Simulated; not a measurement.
## AlCo (Pm-3m): optical mode 2 T1u, singlet against strain, fitted and tested on a withheld row

System: AlCo (Pm-3m), 1 Al and 1 Co in the cell. From the study “AlCo (Pm-3m): modes against uniaxial strain along [001]”.

Method: DFT PBEsol, scalar-relativistic, plane waves, PAW; PAW set soft_1. Settings shared by all rows: cutoff 420 eV. These are harmonic frequencies at zero temperature: anharmonic shifts, linewidths and thermal expansion are left out. The runs are without spin polarisation, although Co often carries a moment. The PAW files were made for PBE; the program adapts parts of them to the functional of the run, but their partial waves stay those of PBE, an approximation that was not tested in this session. Only the zone centre was solved, so an instability at another wavevector cannot show here.

Optical modes are counted from below at rest and tracked from member to member by their patterns, and modes that stay within 0.3 cm⁻¹ of each other stand once; labels, where given, are those at rest; the edges not held and the atoms are relaxed in each cell; all runs use 16×16×16 k points and Methfessel-Paxton smearing of 0.2 eV.

Computed values, one withheld:

```csv
strain (%),"optical mode 2 T1u, singlet (cm⁻¹)"
-4,348.25
-3,346.31
-2,344.20
-1,341.99
0,?
1,338.24
2,336.57
3,334.76
4,332.81
```

Q: Choose a law, fit it, and give the withheld optical mode 2 T1u, singlet (strain = 0 %).

**Law.** A mode that keeps its pattern shifts smoothly with strain, linearly at first; a cubic holds the slope and its change. In symbols, ω = c0 + c1 x + c2 x² + c3 x³, x in %, with optical mode 2 T1u, singlet in cm⁻¹.

**Fit.** Least squares on 8 rows gives c0 = 340.204, c1 = -1.9001, c2 = 0.024903 and c3 = -0.0019949.

```csv
strain (%),computed,fit,computed − fit
-4,348.25,348.331,-0.081
-3,346.31,346.182,0.128
-2,344.20,344.120,0.080
-1,341.99,342.131,-0.141
1,338.24,338.327,-0.087
2,336.57,336.487,0.083
3,334.76,334.674,0.086
4,332.81,332.874,-0.064
```

At zero strain the mode shifts by -1.9 cm⁻¹, or -0.559 %, for each percent of strain.

**Prediction.** At strain = 0 % the law predicts 340.204 cm⁻¹. The computed value is 339.92 cm⁻¹, 0.284 below the prediction (0.1 % of it). The row lies between fitted rows, so this is an interpolation. The miss is 2.9 times the rms residual of the fit, 0.097.

Wall times in the study that this comes from, which may hold more runs than are used here (PBEsol, AlCo, 2 atoms, cutoff 420 eV), all on 4 threads of Arm Neoverse V1, shared host:

| run | k-mesh | runs | wall time |
| --- | --- | --- | --- |
| cell relaxation | 14×14×14 | 1 | 3 s |
| cell relaxation | 16×16×16 | 9 | 3.5 to 8.7 s each |
| DFPT phonons | 16×16×16 | 9 | 8.8 to 25 s each |

[Logs are printed without paths, hosts, clocks, repeated set-up lines and the standing remarks that a program may print on its own settings, such as how far it seeks lower states.]

[Hosts, paths, dates, database ids (printed as entryN), source tags and the programs' standing remarks are cut or masked in the printed files.]
